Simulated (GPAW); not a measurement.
## Selenium (P3_121, 3 atoms a cell): changed settings of a GW run in GPAW

A base run on Selenium (P3_121, 3 atoms a cell), then changed inputs.

Calculated with GPAW 26.7.0; PBE and many-body steps on it, plane waves.

## (1) Set-up

Symmetry: P3_121, No. 152, trigonal system. The conventional cell has a = 4.366 Å, b = 4.366 Å, c = 4.954 Å, α = 90.00°, β = 90.00°, γ = 120.00°. Se has 2 Se at 2.37 Å nearest.

Coordinates:

```xyz
3
Lattice="4.3662 0.0000 0.0000 -2.1831 3.7812 0.0000 0.0000 0.0000 4.9536" Properties=species:S:1:pos:R:3 pbc="T T T"
Se    0.9841    0.0000    1.6512
Se   -0.4921    0.8523    3.3024
Se    1.6910    2.9289    0.0000
```

The cell and positions come from the Crystallography Open Database and are kept as given unless a step says otherwise.

## (2) Base

This step: GPAW 26.7.0; G0W0 on PBE, plane waves, PAW.

G0W0 replaces the xc potential by the self-energy, built once from these orbitals. Only a window of levels is corrected, while the sums run over the empty bands that the input names.

Input file run.py:

```python
import json
import numpy as np
from gpaw.mpi import world
from gpaw.response.g0w0 import G0W0

gw = G0W0('full.gpw',
    filename='gw',
    kpts=[0, 13],
    bands=(7, 11),
    ecut=48,
    nbands=61,
    integrate_gamma='WS',
    ppa=True)
gw.calculate()
res = {mode: {k: v for k, v in r.items() if k != 'sigma_eskwn'}
       for mode, r in gw.all_results.items()}

if world.rank == 0:
    with open('result.json', 'w') as f:
        json.dump(res, f, default=lambda x: x.tolist())
```

Run with:

```
> mpirun -n 8 gpaw python run.py
```

Numbers of over 12 decimals in the logs are rounded to 6 here.

Log:

```text
Using integrator: PointIntegrator
FrequencyGridDescriptor(from 0.000+0.000j to 0.000+27.211j eV, 2 points)
Nonperiodic BCs:  [False False False]
Using integrator: PointIntegrator
FrequencyGridDescriptor(from 0.000+0.000j to 0.000+27.211j eV, 2 points)
Nonperiodic BCs:  [False False False]
  ___  _ _ _
 |   || | | |
 | | || | | |
 |__ ||_____|
 |___|

BZ k-points: Symmetries present (total): 2

  [... matrices ...]
36 k-points: 3 x 3 x 4 Monkhorst-Pack grid + [0.000000,0.000000,1/8]
14 k-points in the irreducible part of the Brillouin zone
       k-points in crystal coordinates                weights
   0:     0.00000000    0.00000000    0.00000000          1/36
   1:     0.00000000    0.00000000    0.25000000          2/36
   2:     0.00000000    0.00000000    0.50000000          1/36
   3:     0.33333333   -0.33333333   -0.25000000          2/36
   4:     0.33333333   -0.33333333    0.00000000          2/36
   5:     0.33333333   -0.33333333    0.25000000          2/36
   6:     0.33333333   -0.33333333    0.50000000          2/36
   7:     0.33333333    0.00000000   -0.25000000          4/36
   8:     0.33333333    0.00000000    0.00000000          4/36
   9:     0.33333333    0.00000000    0.25000000          4/36
          ...
  13:     0.33333333    0.33333333    0.50000000          2/36

Distributing spins, k-points and bands (1 x 2 x 4) over 8 processes
Number of blocks: 1

Quasi particle states:
k-points (IBZ indices): [0, 13]
Band range: (7, 11)
  [... matrices ...]
Computational parameters:
Plane wave cut-off: 48 eV
Number of bands: 61
Coulomb cutoff: None
Broadening: 0.1 eV

fxc modes: GW
Kernel: RPA
Using Godby-Needs plasmon-pole approximation:
  Fitting energy: i*E0, E0 = 1.000 Hartree
Summing all q:

Calculating screened Coulomb potential
No Coulomb truncation
FrequencyGridDescriptor(from 0.000+0.000j to 0.000+27.211j eV, 2 points)
Removing empty qpoint cache files...

Calculating chi0 body with:
    Ground state adapter containing:
    Number of spins: 1
    Number of kpoints: 36
    Number of irreducible kpoints: 14
    Number of completely occupied states: 9
    Number of partially occupied states: 9
    Occupied states memory: 1.9775390625 M / cpu

    Linear response parametrization:
    q_c: [0.0, 0.0, 0.0]
    Number of frequency points: 2
    Planewave cutoff: 48.0
    Number of bands: 61
    Number of planewaves: 59
    Broadening (eta): 1e-06
    comm.size: 8
    kncomm.size: 8
    blockcomm.size: 1

    Memory estimate of potentially large arrays:
        chi0_wGG: 0.106232 M / cpu
Integrating chi0 body.

Symmetries of q_c:
    Direct symmetries (Uq -> q): 2
    Indirect symmetries (TUq -> q): 2
In total 4 allowed symmetries.

  [... matrices ...]
14 groups of equivalent kpoints. 61.111111% reduction.

Integral kind: response function
Integrating chi0 head and wings.

Symmetries of q_c:
    Direct symmetries (Uq -> q): 2
    Indirect symmetries (TUq -> q): 2
In total 4 allowed symmetries.

  [... matrices ...]
14 groups of equivalent kpoints. 61.111111% reduction.

Integral kind: response function wings

Calculating chi0 body with:
    Ground state adapter containing:
    Number of spins: 1
    Number of kpoints: 36
    Number of irreducible kpoints: 14
    Number of completely occupied states: 9
    Number of partially occupied states: 9
    Occupied states memory: 1.9775390625 M / cpu

[... the further q-points ...]

Results:
f:      Occupation numbers
eps:     KS-eigenvalues [eV]
vxc:     KS vxc [eV]
exx:     Exact exchange [eV]
sigma:   Self-energies [eV]
dsigma:  Self-energy derivatives
Z:       Renormalization factors
qp:      QP-energies [eV]

k-point 0 (0): (0.000, 0.000, 0.000)                GW
band       f     eps     vxc     exx   sigma  dsigma       Z      qp
                                                                   GW
   7   1.000   2.427 -13.887 -17.114   2.972  -0.306   0.766   2.231
   8   1.000   4.066 -15.007 -17.669   2.620  -0.289   0.776   4.034
   9   0.000   6.360 -15.038 -10.764  -3.241  -0.278   0.783   7.169
  10   0.000   6.360 -15.038 -10.764  -3.241  -0.278   0.783   7.169

k-point 1 (13): (0.333, 0.333, 0.500)                GW
band       f     eps     vxc     exx   sigma  dsigma       Z      qp
                                                                   GW
   7   1.000   4.261 -15.549 -17.458   2.023  -0.279   0.782   4.351
   8   1.000   4.261 -15.549 -17.458   2.023  -0.279   0.782   4.351
   9   0.000   5.501 -15.037 -11.239  -2.848  -0.268   0.789   6.251
  10   0.000   7.192 -15.138 -10.771  -3.287  -0.281   0.781   8.035
```

Run time: 15 s. Hardware: 8 MPI ranks of Arm Neoverse V1, shared host; peak memory 1.7 GiB.

This step gave:

* G0W0 gap on the points computed: 1.900 eV
* least direct G0W0 gap on the computed points: 1.900 eV
* Z at the valence top: 0.7820
* Z at the conduction bottom: 0.7888
* starting gap on the mesh: 1.240 eV
* k of the valence top: 0.3333, 0.3333, 0.5
* k of the conduction bottom: 0.3333, 0.3333, 0.5

The gap on the mesh goes from 1.24 eV to 1.90 eV, a correction of +0.66 eV.

## (3) More bands than the file holds

Edit run.py of step 2 so:

```diff
@@ -9,4 +9,4 @@
     bands=(7, 11),
-    ecut=48,
-    nbands=61,
+    ecut=64,
+    nbands=1155,
     integrate_gamma='WS',
```

Run with:

```
> mpirun -n 8 gpaw python run.py
```

Log:

```text
Using integrator: PointIntegrator
FrequencyGridDescriptor(from 0.000+0.000j to 0.000+27.211j eV, 2 points)
Nonperiodic BCs:  [False False False]
Using integrator: PointIntegrator
FrequencyGridDescriptor(from 0.000+0.000j to 0.000+27.211j eV, 2 points)
Nonperiodic BCs:  [False False False]
  ___  _ _ _
 |   || | | |
 | | || | | |
 |__ ||_____|
 |___|

BZ k-points: Symmetries present (total): 2

  [... matrices ...]
36 k-points: 3 x 3 x 4 Monkhorst-Pack grid + [0.000000,0.000000,1/8]
14 k-points in the irreducible part of the Brillouin zone
       k-points in crystal coordinates                weights
   0:     0.00000000    0.00000000    0.00000000          1/36
   1:     0.00000000    0.00000000    0.25000000          2/36
   2:     0.00000000    0.00000000    0.50000000          1/36
[...]
9:     0.33333333    0.00000000    0.25000000          4/36
          ...
  13:     0.33333333    0.33333333    0.50000000          2/36

Distributing spins, k-points and bands (1 x 2 x 4) over 8 processes
Number of blocks: 1

Quasi particle states:
k-points (IBZ indices): [0, 13]
Band range: (7, 11)
  [... matrices ...]
Computational parameters:
Plane wave cut-off: 64 eV
Number of bands: 1155
Coulomb cutoff: None
Broadening: 0.1 eV

fxc modes: GW
Kernel: RPA
Using Godby-Needs plasmon-pole approximation:
  Fitting energy: i*E0, E0 = 1.000 Hartree
Summing all q:

Calculating screened Coulomb potential
No Coulomb truncation
FrequencyGridDescriptor(from 0.000+0.000j to 0.000+27.211j eV, 2 points)
Removing empty qpoint cache files...

Calculating chi0 body with:
    Ground state adapter containing:
    Number of spins: 1
    Number of kpoints: 36
    Number of irreducible kpoints: 14
    Number of completely occupied states: 9
    Number of partially occupied states: 9
    Occupied states memory: 1.9775390625 M / cpu

    Linear response parametrization:
    q_c: [0.0, 0.0, 0.0]
    Number of frequency points: 2
    Planewave cutoff: 64.0
    Number of bands: 1155
    Number of planewaves: 85
    Broadening (eta): 1e-06
    comm.size: 8
    kncomm.size: 8
    blockcomm.size: 1

    Memory estimate of potentially large arrays:
        chi0_wGG: 0.220490 M / cpu
Integrating chi0 body.

Symmetries of q_c:
    Direct symmetries (Uq -> q): 2
    Indirect symmetries (TUq -> q): 2
In total 4 allowed symmetries.

  [... matrices ...]
14 groups of equivalent kpoints. 61.111111% reduction.

Integral kind: response function

--- the script ended with ---
AssertionError: Increase GS-nbands or decrease chi0-nbands!
```

Elapsed: 13 s, on 8 MPI ranks; peak memory 1.6 GiB.

The run stopped with an error after 13 s.

The program's words: AssertionError: Increase GS-nbands or decrease chi0-nbands!

The fault put into this input: more bands than the file holds.

## (4) The runs together

Times are wall times on 8 MPI ranks of Arm Neoverse V1, shared host, good to a factor of about two.

| run | mesh | bands | screening cutoff (eV) | DFT gap (eV) | gap on the mesh (eV) | direct (eV) | time |
| --- | --- | --- | --- | --- | --- | --- | --- |
| base | 3×3×4 | 61 | 48 | 1.240 | 1.900 | 1.900 | 15 s |

## (5) What came out

```
base         : 1.900 eV
known limits : not at the basis limit; no spin-orbit coupling; coarse k mesh
```

In words: Bands and cutoff are finite, so the gap is not at the basis limit. The miss can reach some tenths of an eV and take either sign; the mesh is an error of its own. These stock PAW sets were not made for GW; the filled d or f shell of Se lies in the frozen core, which bears on start and correction. In the G0W0 run levels were corrected at 2 k points alone, so a gap called «on the mesh» is the least over those, and an edge elsewhere would be missed. A denser mesh or path gives a starting gap of 1.01 eV: the GW mesh misses a band edge, so its gaps are not the fundamental one. The 3×3×4 mesh is coarse for this cell, which bears on the long-range parts of exchange and screening. The many-body steps are scalar-relativistic: spin-orbit coupling is not in them.

[Paths, hosts, dates, memory and timing lines, banners, echoed tables and standing remarks are left out of the program output.]

[Logs are printed without paths, hosts, clocks, repeated set-up lines and the standing remarks that a program may print on its own settings, such as how far it seeks lower states.]

[Runs of the session that timed out or met a known fault of the program may be left out.]

[Hosts, paths, dates, database ids (printed as entryN), source tags and the programs' standing remarks are cut or masked in the printed files.]
